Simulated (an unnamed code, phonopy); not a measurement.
# InPd: free energy at 300 K against volume, fitted and tested on a withheld row

System: InPd, 1 In and 1 Pd in the cell, space group Pm-3m. From the study “Quasi-harmonic thermodynamics of InPd (Pm-3m)”.

Method: DFT PBE, scalar-relativistic, plane waves, PAW (unnamed code). The q-mesh is coarse, and the expansion can converge slowly with it. C_P at room temperature is 105 % of the classical 3R an atom; C_V is 99 %, and the rest is expansion work. In this metal the study includes the electrons' free energy, which adds a term that grows with temperature, so the heat capacities need not level off at 3R.

Computed values, one withheld:

```
volume (Å³/atom)  free energy at 300 K (meV/atom)
          18.055                             6.72
          18.327                             4.83
          18.591                                ?
          18.865                             8.14
          19.143                            12.95
```

Q: Fit the rows given and predict the free energy at 300 K at volume = 18.591 Å³/atom.

**Law.** Energy against volume follows the Birch–Murnaghan form, which is a polynomial in the Eulerian strain: second order (which fixes B′ at 4), a parabola in t = (V/18.591)^(−2/3) − 1. In symbols, E = c0 + c1 t + c2 t², with free energy at 300 K in meV/atom.

**Fit.** Least squares on 4 rows gives c0 = 5.3763, c1 = -165.324 and c2 = 11801.5.

```
volume (Å³/atom)           t  computed     fit  computed − fit
          18.055    0.019695      6.72   6.698           0.022
          18.327   0.0095804      4.83   4.876          -0.046
          18.865  -0.0097064      8.14   8.093           0.047
          19.143   -0.019317     12.95  12.974          -0.024
```

The slope vanishes at t = 0.007004, so the minimum lies at V = 18.591 × (1 + t)^(−3/2) = 18.4 Å³/atom. There B = V d²E/dV² = (4/9)(1 + t)² (d²E/dt²) / V = 92.6 GPa.

**Prediction.** At volume = 18.591 Å³/atom, t = 0, so the law predicts 5.376 meV/atom. The computed value is 5.38 meV/atom, within one unit of its last digit of the prediction. The row lies between fitted rows, so this is an interpolation.

Wall times in the study that this comes from, which may hold more runs than are used here (unnamed code, PBE, InPd, 2 atoms), all on 4 threads of Arm Neoverse V1, shared host:

| run | k-mesh | cutoff | q-mesh | wall time |
| --- | --- | --- | --- | --- |
| SCF | 6×6×6 | 420 eV | – | 0.93 s |
| cell relaxation | 14×14×14 | 420 eV | – | 6.7 s |
| cell relaxation | 16×16×16 | 420 eV | – | 6.4 s |
| DFPT phonons and thermal expansion | 16×16×16 | 487.2 eV | 2×2×2 | 16 min |

[Logs are printed without paths, hosts, clocks, repeated set-up lines and the standing remarks that a program may print on its own settings, such as how far it seeks lower states.]

[Hosts, paths, dates, database ids (printed as entryN), source tags and the programs' standing remarks are cut or masked in the printed files.]

[A step with changed settings may run another functional than the one named; its input shows which.]
